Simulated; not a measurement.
# NiCl2: which magnetic order is lowest

A self-consistent run ends on one state, which hangs on the start. Several orders of NiCl2 are therefore started and their energies compared.

Program: an electronic-structure code. Level of theory: PBE with U = 6 eV on Ni d; plane-wave spin-polarised DFT, collinear, PAW, self-consistent single point; PAW set soft_1. Results are calculated unless marked as measured.

The database entry behind the starting cell differs from later determinations by our own check (an axis about 1.8 % long against later determinations), so it need not match the best structure at ambient conditions.

## 1. Starting point

It takes space group R-3m (No. 166, trigonal). Conventional cell: a = 3.543 Å, b = 3.543 Å, c = 17.335 Å, α = 90.00°, β = 90.00°, γ = 120.00°. Nearest to Ni lie 6 Cl at 2.50 Å. Nearest to Cl lie 3 Ni at 2.50 Å. Farther neighbours and most contacts between anions are not listed.

## 2. Order 1, typed as ferro +

A self-consistent run from these starting moments shows which magnetic state they lead to.

All moments start parallel, the simplest order.

Contents of input.yaml:

```yaml
crystal:
  lattice:
    - [1.7715, 1.0227760019, 5.7783333333]
    - [-1.7715, 1.0227760019, 5.7783333333]
    - [0.0, -2.0455520037, 5.7783333333]
  atoms:
    - { symbol: Ni, position: [0.0, 0.0, 0.0], spin: 2.0 }
    - { symbol: Cl, position: [0.25, 0.25, 0.25] }
    - { symbol: Cl, position: [0.75, 0.75, 0.75] }
magnetization:
  spin_polarized: true
kpoints:
  mp_grid: { grid: [8, 8, 8] }
hamiltonian:
  xc: pbe
  hubbard:
    sites: [{ species: Ni, l: d, u_eff: 6.0 }]
    projectors: ortho-atomic
  pseudopotentials: { kind: paw, paw: { folder: soft_1 } }
scf:
  occupations: { method: fermi_dirac, width: 0.05 }
checkpoint:
  write: ground.run
  compress: false
  write_wavefunctions: false
  write_every: 100000
```

Started as:

```
$ dft run input.yaml --threads 4 --pin off --max-ram 8192MiB --backend cpu --events-out ev --progress --plain --runs-dir out
```

Numbers of over 12 decimals in the logs are rounded to 6 here.

Log:

```text
basis.fft_grid_basis auto: the FFT boxes are laid along the combinations [[1, 0, -1], [0, 1, -1], [0, 0, 1]] of the cell's own vectors, 3.543, 3.543 and 6.130 Å long. The dense box has 24×24×45 points. Along the cell's own vectors, as sized, it would have 45×45×45, 3.52 times as many. Of the 12 symmetry operations that the crystal satisfies within crystal.symmetry.tolerance (time reversal apart; of a slab, those that [...]
Engine: dft, aarch64-unknown-linux-gnu
Pseudopotentials: kind: paw
Pseudopotential: Ni, paw, valence charge 18, recommended cutoff 420 eV (normal), soft_1/Ni.paw
Pseudopotential: Cl, paw, valence charge 7, recommended cutoff 420 eV (normal), soft_1/Cl.paw
Functional definition: PBE
  parameter kappa = 0.804
  parameter beta = 0.066725
  exchange = pbe_x(kappa = kappa, mu = beta*pi^2/3)
  correlation = pbe_c(beta = beta)
Crystal: 3 atoms, lattice volume = 62.817 Å³
Basis set: ecut = 420 eV, 1219 PW (Γ), FFT grids on a1−a3, a2−a3, a3
Bands: 21, of which v1, the nominal top of the filled ones, is band 16 counted from 1 (15 counted from 0)
Symmetry: 12 space group operations
Space group: R-3m (ITA 166), of the structure as read, at distance tolerance 4.0e-5 Å
Magnetic group: BNS 166.97 (UNI 1327), of the structure as read, at distance tolerance 4.0e-5 Å
k-points: 65 of 512
Non-local potential: Ni, projectors of the file, l = 0: 3, l = 1: 2, l = 2: 3, l = 3: 1
Non-local potential: Cl, projectors of the file, l = 0: 2, l = 1: 2, l = 2: 1
PAW form: soft (Blöchl's): semilocal exchange-correlation on the pseudo side does not see the compensation charge
PAW one-centre angular grid: Ni, 590 points (default); XC on 64 Gauss nodes
PAW one-centre angular grid: Cl, 110 points (default); XC on 64 Gauss nodes
Initial density: superposition of atomic densities (chi_scale 0.1, normalization cell, long waves kept (reshape's long-wave potential 0.27 eV rms))
Starting moments: Σ|m| = 2 μB on 1 of 3 sites
Initial wavefunctions: pseudopotential atomic-orbital guess
Functional: x = pbe(κ = 0.804, μ = 0.219515), c = pbe(β = 0.066725)
SCF iter   1: F=—  HF=-8009.406062 eV  |F-HF|=—  |Δ(HF+E_count)|=         —  Δρ=2.83e-1 (↑6.19e-2 ↓2.83e-1)  dr2=7.19e1  dr2_m=7.59e0  M=0.332 μB ∫|m|=0.348 μB  β_m=0.30  ethr=3.10e-3  ⟨swp⟩=6.5  Hψ=14085  notcnv=0
preconditioner: auto → Kerker (q_TF=auto, 2.438 Å⁻¹)  [metal: Δε(μ)=0.005 eV  Ē_g=13.009 eV  σ=0.050 eV  W_gap=0.03  n_scr=16 (ndim 8)  ℏωp=23.0 eV  f_vac=0.047  D(μ)=5.36/eV (n_scr^D=60)]
spin=Collinear: Kerker preconditioning applied to the charge; magnetization (m = ρ↑ − ρ↓) channel mixes plain (no charge-response kernel on spin).
SCF iter   2: F=—  HF=-7998.664045 eV  |F-HF|=—  |Δ(HF+E_count)|=    1.07e1  Δρ=5.53e-2 (↑2.91e-2 ↓5.53e-2)  dr2=6.97e0  dr2_m=5.41e-1  M=1.831 μB ∫|m|=1.842 μB  β_m=0.30  ethr=3.10e-3  ⟨swp⟩=4.0  Hψ=8747  notcnv=0
SCF iter   3: F=—  HF=-7997.871510 eV  |F-HF|=—  |Δ(HF+E_count)|=   7.93e-1  Δρ=3.45e-2 (↑2.12e-2 ↓3.45e-2)  dr2=1.76e0  dr2_m=1.30e-1  M=1.999 μB ∫|m|=2.019 μB  β_m=1.00  ethr=3.10e-3  ⟨swp⟩=3.1  Hψ=5660  notcnv=0
SCF iter   4: F=—  HF=-7998.054586 eV  |F-HF|=—  |Δ(HF+E_count)|=   1.83e-1  Δρ=1.26e-2 (↑1.25e-2 ↓1.26e-2)  dr2=4.20e-1  dr2_m=5.61e-2  M=2.000 μB ∫|m|=2.065 μB  β_m=1.00  ethr=3.10e-3  ⟨swp⟩=3.1  Hψ=6902  notcnv=0
SCF iter   5: F=—  HF=-7998.782007 eV  |F-HF|=—  |Δ(HF+E_count)|=   7.27e-1  Δρ=4.87e-2 (↑9.31e-3 ↓4.87e-2)  dr2=2.06e0  dr2_m=2.57e-1  M=2.000 μB ∫|m|=2.073 μB  β_m=1.00  ethr=1.31e-3  ⟨swp⟩=3.7  Hψ=6270  notcnv=0
SCF iter   6: F=—  HF=-7998.777758 eV  |F-HF|=—  |Δ(HF+E_count)|=   4.25e-3  Δρ=1.15e-2 (↑1.15e-2 ↓8.58e-3)  dr2=2.74e-1  dr2_m=1.29e-3  M=2.000 μB ∫|m|=2.048 μB  β_m=0.30  ethr=1.31e-3  ⟨swp⟩=3.2  Hψ=5883  notcnv=0  defer=65
SCF iter   7: F=—  HF=-7999.138388 eV  |F-HF|=—  |Δ(HF+E_count)|=   3.61e-1  Δρ=3.61e-2 (↑1.10e-2 ↓3.61e-2)  dr2=1.27e0  dr2_m=9.88e-2  M=2.000 μB ∫|m|=2.039 μB  β_m=0.30  ethr=8.55e-4  ⟨swp⟩=3.5  Hψ=6149  notcnv=0  defer=53
SCF iter   8: F=—  HF=-7999.075882 eV  |F-HF|=—  |Δ(HF+E_count)|=   6.25e-2  Δρ=7.32e-3 (↑7.32e-3 ↓6.63e-3)  dr2=7.87e-2  dr2_m=2.76e-4  M=2.000 μB ∫|m|=2.045 μB  β_m=1.00  ethr=8.55e-4  ⟨swp⟩=3.1  Hψ=4888  notcnv=0  defer=3
SCF iter   9: F=—  HF=-7999.144071 eV  |F-HF|=—  |Δ(HF+E_count)|=   6.82e-2  Δρ=5.57e-3 (↑3.89e-3 ↓5.57e-3)  dr2=6.38e-3  dr2_m=1.24e-2  M=2.000 μB ∫|m|=2.046 μB  β_m=1.00  ethr=2.46e-4  ⟨swp⟩=2.8  Hψ=4053  notcnv=0
SCF iter  10: F=—  HF=-7999.197602 eV  |F-HF|=—  |Δ(HF+E_count)|=   5.35e-2  Δρ=4.19e-3 (↑7.59e-4 ↓4.19e-3)  dr2=1.62e-2  dr2_m=2.20e-3  M=2.000 μB ∫|m|=2.042 μB  β_m=1.00  ethr=1.99e-5  ⟨swp⟩=2.3  Hψ=4161  notcnv=0
[...]
spin-set hold released at iteration 11 (site moments contracting): the magnetisation degrees of freedom join the quasi-Newton model from the next iteration; the mixer history was flushed
[...]
SCF iter  16: F=—  HF=-7999.294334 eV  |F-HF|=—  |Δ(HF+E_count)|=   6.58e-5  Δρ=4.14e-4 (↑8.98e-5 ↓4.14e-4)  dr2=1.20e-4  dr2_m=2.12e-5  M=2.000 μB ∫|m|=2.035 μB  β_m=0.93  ethr=2.02e-6  ⟨swp⟩=2.0  Hψ=3908  notcnv=0  defer=87
SCF iter  17: F=—  HF=-7999.294346 eV  |F-HF|=—  |Δ(HF+E_count)|=   1.21e-5  Δρ=7.24e-5 (↑5.48e-5 ↓7.24e-5)  dr2=2.15e-5  dr2_m=3.25e-7  M=2.000 μB ∫|m|=2.035 μB  β_m=0.97  ethr=3.75e-7  ⟨swp⟩=2.2  Hψ=4092  notcnv=0  defer=87
SCF iter  18: F=—  HF=-7999.294351 eV  |F-HF|=—  |Δ(HF+E_count)|=   5.21e-6  Δρ=4.08e-5 (↑1.83e-5 ↓4.08e-5)  dr2=4.27e-6  dr2_m=1.70e-7  M=2.000 μB ∫|m|=2.035 μB  β_m=0.95  ethr=6.73e-8  ⟨swp⟩=2.1  Hψ=3374  notcnv=0  defer=87
SCF iter  19: F=—  HF=-7999.294353 eV  |F-HF|=—  |Δ(HF+E_count)|=   1.20e-6  Δρ=1.20e-5 (↑8.04e-6 ↓1.20e-5)  dr2=2.00e-7  dr2_m=9.73e-9  M=2.000 μB ∫|m|=2.035 μB  β_m=0.98  ethr=1.33e-8  ⟨swp⟩=2.5  Hψ=3973  notcnv=0  defer=87
SCF iter  20: F=-7999.294353 eV  HF=-7999.294353 eV  |F-HF|=1.47e-8  |Δ(HF+E_count)|=   2.53e-7  Δρ=3.33e-6 (↑1.40e-6 ↓3.33e-6)  dr2=8.10e-9  dr2_m=1.29e-9  M=2.000 μB ∫|m|=2.035 μB  ethr=3.13e-10  ⟨swp⟩=3.0  Hψ=5960  notcnv=0
SCF 1 converged in 20 iterations: F = -7999.294353 eV  dr2 = 8.10e-9
  greatest PAW one-centre occupation: 1.001 electrons in one spin orbital (limit 2), on the Ni atom at site 0 (counted from 0), in its partial waves of l = 1
Symmetry: 4 space group operations
k-points: 150 of 512
Initial density: read from a saved state, or passed on in memory by an earlier SCF of this step, an earlier step, the calling program or the single point that the run made first
Starting moments: Σ|m| = 2 μB on 1 of 3 sites; this step starts from the density that it was given
Initial wavefunctions: those read from a saved state, or passed on in memory by an earlier step or the calling program
iter 1 solved again at ethr=2.52e-11 eV; its pass at ethr=3.13e-6 eV (dr2=8.05e-9 eV) is discarded
SCF iter   1: F=—  HF=-7999.294353 eV  |F-HF|=—  |Δ(HF+E_count)|=         —  Δρ=3.34e-6 (↑1.39e-6 ↓3.34e-6)  dr2=8.12e-9  dr2_m=1.30e-9  M=2.000 μB ∫|m|=2.035 μB  ethr=2.52e-11  ⟨swp⟩=1.0  Hψ=38700  notcnv=0
preconditioner: auto → none  [insulator: Δε(μ)=2.716 eV  Ē_g=12.034 eV  σ=0.050 eV  W_gap=1.00  n_scr=16 (ndim 8)  ℏωp=23.0 eV  f_vac=0.076  D(μ)=0.00/eV (n_scr^D=0)  ε∞_Penn≈4.6]
SCF iter   2: F=—  HF=-7999.289426 eV  |F-HF|=—  |Δ(HF+E_count)|=   4.93e-3  Δρ=1.85e-3 (↑7.39e-4 ↓1.85e-3)  dr2=3.99e-3  dr2_m=1.90e-4  M=2.000 μB ∫|m|=2.034 μB  ethr=3.13e-6  ⟨swp⟩=1.0  Hψ=34264  notcnv=0
SCF iter   3: F=—  HF=-7999.294357 eV  |F-HF|=—  |Δ(HF+E_count)|=   4.93e-3  Δρ=7.18e-5 (↑4.04e-5 ↓7.18e-5)  dr2=1.99e-5  dr2_m=4.45e-7  M=2.000 μB ∫|m|=2.035 μB  ethr=3.13e-6  ⟨swp⟩=1.0  Hψ=14307  notcnv=0
SCF iter   4: F=-7999.294353 eV  HF=-7999.294353 eV  |F-HF|=3.30e-8  |Δ(HF+E_count)|=   4.57e-6  Δρ=5.01e-6 (↑3.42e-6 ↓5.01e-6)  dr2=2.98e-8  dr2_m=5.18e-10  M=2.000 μB ∫|m|=2.035 μB  ethr=3.13e-10  ⟨swp⟩=1.8  Hψ=14361  notcnv=0
SCF 2 converged in 4 iterations: F = -7999.294353 eV  dr2 = 2.98e-8
an SCF along what the orbitals of the run's state read of its open shells (or to have them read: on a GPU, or by another smearing), with 8 of the crystal's symmetry operations given up (150 k-points in place of 65), reached no lower state that the run goes on to. This is no proof of a minimum
SCF converged after 20 iterations
Magnetization: 2.0000 μB (17.0000 up, 15.0000 down)
Absolute magnetization: 2.0307 μB (∫|ρ↑−ρ↓|, with the PAW one-centre terms)
Spin contamination: 0.0020 ħ² per cell (⟨S²⟩ above its minimum at these occupations)
Per-site moments (μB) at R_I (Å): [(1.715003, 1.032990), (0.114544, 1.032990), (0.114544, 1.032990)]
Free energy (F): -7999.294353 eV
Harris-Foulkes:  -7999.294353 eV  (|F-HF|=1.47e-8)
Internal energy: -7999.294353 eV  (E = F + TS)
E sigma→0 (E₀):  -7999.294353 eV
Fermi energy:    5.369932 eV
--- Per-component energies (eV) ---
  E_band       = -574.335322
  E_kinetic    = 631.991919
  E_local      = -5376.324773  (includes V_loc(G=0)·N_el)
  E_nonlocal   = -50.906405
  E_hartree    = 2609.039063
  E_xc         = -323.710936
  E_vxc        = -373.040108  (∫ρ·V_xc dr)
  E_hubbard    = 0.862620  (on-site DFT+U / exact-exchange correction)
  E_vhub       = -23.213944  (the Hubbard potential's part of the band-sum identity)
  E_paw        = -2973.835277  (= ΣΔE_a)
  E_vpaw       = -600.920174  (= ΣTr[D̂ρ^β])
  E_aug_tail   = 0.001006  (compensation charges beyond the density's cutoff)
  E_ewald      = -2516.411570
  E_smearing   = -0.000000  (= −TS)
  E_closure    = -0.000000  (closes the sum)
  Σ components = -7999.294353   (vs F -7999.294353, Δ=0.00e0)
Occupation matrices written to <dir>
```

Run time: 29 s. Hardware: 4 threads of Arm Neoverse N1, shared host; peak memory 1.2 GiB.

Site moment by atom:

```csv
atom,site moment (μB)
Ni1,1.72
Cl2,0.11
Cl3,0.11
```

The run ends ferromagnetic, with moments up to 1.72 μB.

## 3. Order 2, typed as antiferro q=(0,0,1/2) +−

Wavevectors q are in fractions of the reciprocal vectors of the first cell as typed.

Opposed moments come next; the k mesh has the same density, so that energies compare.

To compare like with like, the orbital state of the lowest run so far is carried over.

The cell is doubled to 6 atoms to hold this order.

Contents of input.yaml:

```yaml
crystal:
  lattice:
    - [1.7715, 1.0227760019, 5.7783333333]
    - [-1.7715, 1.0227760019, 5.7783333333]
    - [0.0, -4.0911040074, 11.5566666666]
  atoms:
    - { symbol: Ni, position: [0.0, 0.0, 0.0], spin: 2.0 }
    - { symbol: Ni, position: [0.0, 0.0, 0.5], spin: -2.0 }
    - { symbol: Cl, position: [0.25, 0.25, 0.125] }
    - { symbol: Cl, position: [0.25, 0.25, 0.625] }
    - { symbol: Cl, position: [0.75, 0.75, 0.375] }
    - { symbol: Cl, position: [0.75, 0.75, 0.875] }
magnetization:
  spin_polarized: true
kpoints:
  mp_grid: { grid: [8, 8, 4] }
hamiltonian:
  xc: pbe
  hubbard:
    occupation_matrices:
      a0_more:
        matrix:
          - [0.998, 0.0, 0.0, 0.0, 0.0]
          - [0.0, 0.998, 0.0, 0.0, 0.0]
          - [0.0, 0.0, 0.998, 0.0, 0.0]
          - [0.0, 0.0, 0.0, 0.998, 0.0]
          - [0.0, 0.0, 0.0, 0.0, 0.998]
      a0_less:
        matrix:
          - [0.9976, 0.0, 0.0, 0.0, 0.0]
          - [0.0, 0.4362, 0.0, 0.0, 0.3912]
          - [0.0, 0.0, 0.4362, 0.3912, 0.0]
          - [0.0, 0.0, 0.3912, 0.7248, 0.0]
          - [0.0, 0.3912, 0.0, 0.0, 0.7248]
    sites:
      - { site: 0, l: d, u_eff: 6.0, starting_ns: [{ spin: up, occupation_matrix: a0_more }, { spin: down, occupation_matrix: a0_less }] }
      - { site: 1, l: d, u_eff: 6.0, starting_ns: [{ spin: up, occupation_matrix: a0_less }, { spin: down, occupation_matrix: a0_more }] }
    projectors: ortho-atomic
  pseudopotentials: { kind: paw, paw: { folder: soft_1 } }
scf:
  occupations: { method: fermi_dirac, width: 0.05 }
  lower_state_search: "off"
checkpoint:
  write: ground.run
  compress: false
  write_wavefunctions: false
  write_every: 100000
```

Log:

```text
[...]
Crystal: 6 atoms, lattice volume = 125.634 Å³
Basis set: ecut = 420 eV, 2451 PW (Γ)
Bands: 41, of which v1, the nominal top of the filled ones, is band 32 counted from 1 (31 counted from 0)
Symmetry: 4 space group operations
[...]
k-points: 78 of 256
[...]
Starting moments: Σ|m| = 4 μB on 2 of 6 sites
Starting magnetic order: antiferromagnet; a translation exchanges its spin sublattices: spin-degenerate at every k-point
[...]
SCF iter   1: F=—  HF=-16015.409810 eV  |F-HF|=—  |Δ(HF+E_count)|=         —  Δρ=1.99e-1 (↑1.99e-1 ↓1.99e-1)  dr2=1.38e2  dr2_m=1.41e1  M=0.000 μB ∫|m|=0.810 μB  β_m=0.30  ethr=3.10e-3  ⟨swp⟩=7.4  Hψ=13702  notcnv=0  defer=36
[...]
SCF iter   2: F=—  HF=-15999.304697 eV  |F-HF|=—  |Δ(HF+E_count)|=    1.61e1  Δρ=5.57e-2 (↑5.57e-2 ↓5.57e-2)  dr2=4.55e0  dr2_m=1.12e0  M=0.000 μB ∫|m|=3.731 μB  β_m=1.00  ethr=3.10e-3  ⟨swp⟩=4.0  Hψ=9268  notcnv=0  defer=184
[...]
spin=Collinear: Resta preconditioning applied to the charge; magnetization (m = ρ↑ − ρ↓) channel mixes plain (no charge-response kernel on spin).
SCF iter   3: F=—  HF=-15997.858736 eV  |F-HF|=—  |Δ(HF+E_count)|=    1.45e0  Δρ=2.14e-2 (↑2.14e-2 ↓2.14e-2)  dr2=1.68e0  dr2_m=2.10e-3  M=0.000 μB ∫|m|=3.756 μB  β_m=0.30  ethr=3.10e-3  ⟨swp⟩=3.1  Hψ=7127  notcnv=0  defer=184
[...]
SCF iter  16: F=-15998.579913 eV  HF=-15998.579913 eV  |F-HF|=2.87e-8  |Δ(HF+E_count)|=   2.04e-8  Δρ=2.68e-6 (↑2.68e-6 ↓2.68e-6)  dr2=3.42e-8  dr2_m=1.18e-9  M=0.000 μB ∫|m|=3.865 μB  ethr=1.61e-11  ⟨swp⟩=1.9  Hψ=9214  notcnv=0
SCF 1 converged in 16 iterations: F = -15998.579913 eV  dr2 = 3.42e-8
[...]
SCF converged after 16 iterations
an eigenvalue changed by more than its tolerance at an iteration that met the thresholds in force, so the SCF went on 2 times, its first undamped step at iteration 15: the last check found none over its tolerance
Magnetization: 0.0000 μB (32.0000 up, 32.0000 down)
Absolute magnetization: 3.8581 μB (∫|ρ↑−ρ↓|, with the PAW one-centre terms)
[...]
Per-site moments (μB) at R_I (Å): [(1.719102, 1.032990), (-1.719102, 1.032990), (0.037944, 1.032990), (-0.037944, 1.032990), (-0.037944, 1.032990), (0.037944, 1.032990)]
Free energy (F): -15998.579913 eV
[...]
Internal energy: -15998.579913 eV  (E = F + TS)
E sigma→0 (E₀):  -15998.579913 eV
Fermi energy:    5.374403 eV
[...]
--- Specified on-site occupations, and those of the state reported ---
  electrons in the specified blocks: 16.6192 specified, 16.6199 found
  site 0 (l=d) ↓: largest change of an orbital's occupation 0.0025; electrons 3.3196 specified, 3.3165 found; spectral distance 0.0026
  site 1 (l=d) ↑: largest change of an orbital's occupation 0.0025; electrons 3.3196 specified, 3.3165 found; spectral distance 0.0026
[...]
Occupation matrices written to <dir>
```

It took 18 s on 4 threads; peak memory 1 GiB; 71 s of CPU time.

Site moment by atom:

```csv
atom,site moment (μB)
Ni1,1.72
Ni2,-1.72
Cl3,0.04
Cl4,-0.04
Cl5,-0.04
Cl6,0.04
```

The run ends antiferromagnetic, with moments up to 1.72 μB, 1.47 meV an atom above the first run in free energy.

## 4. Run 3 (antiferro q=(1/2,1/2,1/2) +−)

The density is converged from the given moments; the state reached depends on that start.

The shells start from the occupation matrices of the lowest run so far, in the hope that the orders share one orbital state.

The cell is doubled to 6 atoms to hold this order.

This run holds the same structure in another cell (a 6.130 → 12.259 Å, b 6.130 → 11.736 Å, c 12.259 → 11.736 Å, α 33.6 → 17.4°, β 33.6 → 16.8°, γ 33.6 → 16.8°).

input.yaml, the sections that differ from step 3:

```yaml
crystal:
  lattice:
    - [3.543, 2.0455520038, 11.5566666666]
    - [0.0, 2.0455520038, 11.5566666666]
    - [1.7715, -1.0227760018, 11.5566666666]
  atoms:
    - { symbol: Ni, position: [0.0, 0.0, 0.0], spin: 2.0 }
    - { symbol: Ni, position: [0.5, 0.0, 0.0], spin: -2.0 }
    - { symbol: Cl, position: [0.875, 0.25, 0.25] }
    - { symbol: Cl, position: [0.375, 0.25, 0.25] }
    - { symbol: Cl, position: [0.625, 0.75, 0.75] }
    - { symbol: Cl, position: [0.125, 0.75, 0.75] }
kpoints:
  mp_grid: { grid: [4, 8, 8] }
# magnetization, hamiltonian, scf, checkpoint: as in step 3
```

Log:

```text
[...]
Crystal: 6 atoms, lattice volume = 125.634 Å³
Basis set: ecut = 420 eV, 2433 PW (Γ), FFT grids on a1−a3, a2−a3, a3
Bands: 41, of which v1, the nominal top of the filled ones, is band 32 counted from 1 (31 counted from 0)
Symmetry: 12 space group operations
[...]
k-points: 35 of 256
[...]
Starting moments: Σ|m| = 4 μB on 2 of 6 sites
[...]
Free energy (F): -15998.591901 eV
[...]
Internal energy: -15998.591901 eV  (E = F + TS)
E sigma→0 (E₀):  -15998.591901 eV
Fermi energy:    5.363976 eV
[...]
--- Specified on-site occupations, and those of the state reported ---
  electrons in the specified blocks: 16.6192 specified, 16.6284 found
[...]
Occupation matrices written to <dir>
[key lines of the parts left out:]
SCF converged after 14 iterations
Magnetization: 0.0000 μB (32.0000 up, 32.0000 down)
```

Run time: 6.5 s. Hardware: 4 threads; peak memory 0.68 GiB; 25 s of CPU time.

Site moment by atom:

```csv
atom,site moment (μB)
Ni1,1.71
Ni2,-1.71
Cl3,-0.11
Cl4,0.11
Cl5,0.11
Cl6,-0.11
```

The run ends antiferromagnetic, with moments up to 1.71 μB, 0.533 meV an atom below the first run in free energy.

## 5. Start 4: antiferro q=(0,1/2,1/2) +−

The shells start from the occupation matrices of the lowest run so far, in the hope that the orders share one orbital state.

This order needs a doubled cell of 6 atoms.

This run holds the same structure in another cell (a 12.259 → 6.130 Å, b 11.736 → 12.259 Å, α 17.4 → 16.8°, β 16.8 → 29.5°, γ 16.8 → 33.6°).

Contents of input.yaml:

```yaml
crystal:
  lattice:
    - [1.7715, 1.0227760019, 5.7783333333]
    - [-3.543, 2.0455520038, 11.5566666666]
    - [-1.7715, -1.0227760018, 11.5566666666]
  atoms:
    - { symbol: Ni, position: [0.0, 0.0, 0.0], spin: 2.0 }
    - { symbol: Ni, position: [0.0, 0.5, 0.0], spin: -2.0 }
    - { symbol: Cl, position: [0.25, 0.0, 0.25] }
    - { symbol: Cl, position: [0.25, 0.5, 0.25] }
    - { symbol: Cl, position: [0.75, 0.0, 0.75] }
    - { symbol: Cl, position: [0.75, 0.5, 0.75] }
magnetization:
  spin_polarized: true
kpoints:
  mp_grid: { grid: [8, 4, 8] }
hamiltonian:
  xc: pbe
  hubbard:
    occupation_matrices:
      a0_more:
        matrix:
          - [0.998, 0.0, 0.0, 0.0, 0.0]
          - [0.0, 0.998, 0.0, 0.0, 0.0]
          - [0.0, 0.0, 0.998, 0.0, 0.0]
          - [0.0, 0.0, 0.0, 0.998, 0.0]
          - [0.0, 0.0, 0.0, 0.0, 0.998]
      a0_less:
        matrix:
          - [0.9976, 0.0, 0.0, 0.0, 0.0]
          - [0.0, 0.4366, 0.0, 0.0, 0.3909]
          - [0.0, 0.0, 0.4366, 0.3909, 0.0]
          - [0.0, 0.0, 0.3909, 0.7249, 0.0]
          - [0.0, 0.3909, 0.0, 0.0, 0.7249]
    sites:
      - { site: 0, l: d, u_eff: 6.0, starting_ns: [{ spin: up, occupation_matrix: a0_more }, { spin: down, occupation_matrix: a0_less }] }
      - { site: 1, l: d, u_eff: 6.0, starting_ns: [{ spin: up, occupation_matrix: a0_less }, { spin: down, occupation_matrix: a0_more }] }
    projectors: ortho-atomic
  pseudopotentials: { kind: paw, paw: { folder: soft_1 } }
scf:
  occupations: { method: fermi_dirac, width: 0.05 }
  lower_state_search: "off"
checkpoint:
  write: ground.run
  compress: false
  write_wavefunctions: false
  write_every: 100000
```

Log:

```text
[...]
Crystal: 6 atoms, lattice volume = 125.634 Å³
Basis set: ecut = 420 eV, 2461 PW (Γ)
Bands: 41, of which v1, the nominal top of the filled ones, is band 32 counted from 1 (31 counted from 0)
Symmetry: 4 space group operations
[...]
k-points: 86 of 256
[...]
Starting moments: Σ|m| = 4 μB on 2 of 6 sites
[...]
Free energy (F): -15998.577257 eV
[...]
Internal energy: -15998.577257 eV  (E = F + TS)
E sigma→0 (E₀):  -15998.577257 eV
Fermi energy:    5.354917 eV
[...]
--- Specified on-site occupations, and those of the state reported ---
  electrons in the specified blocks: 16.6212 specified, 16.6180 found
[...]
Occupation matrices written to <dir>
[key lines of the parts left out:]
SCF converged after 14 iterations
Magnetization: 0.0000 μB (32.0000 up, 32.0000 down)
```

Wall time 14 s (4 threads); peak memory 1.2 GiB.

The run ends antiferromagnetic, with moments up to 1.72 μB, 1.91 meV an atom above the first run in free energy.

(Continued in part 2 of 2.)

[Logs and program files are shortened in this print: banners, set-up blocks, solver, clock and traceback lines can be left out without a mark of their own.]

[Logs are printed without paths, hosts, clocks, repeated set-up lines and the standing remarks that a program may print on its own settings, such as how far it seeks lower states.]

[Hosts, paths, dates, database ids (printed as entryN), source tags and the programs' standing remarks are cut or masked in the printed files.]

[Where a cell is said to come from a database of computed structures, the database is the Materials Project.]
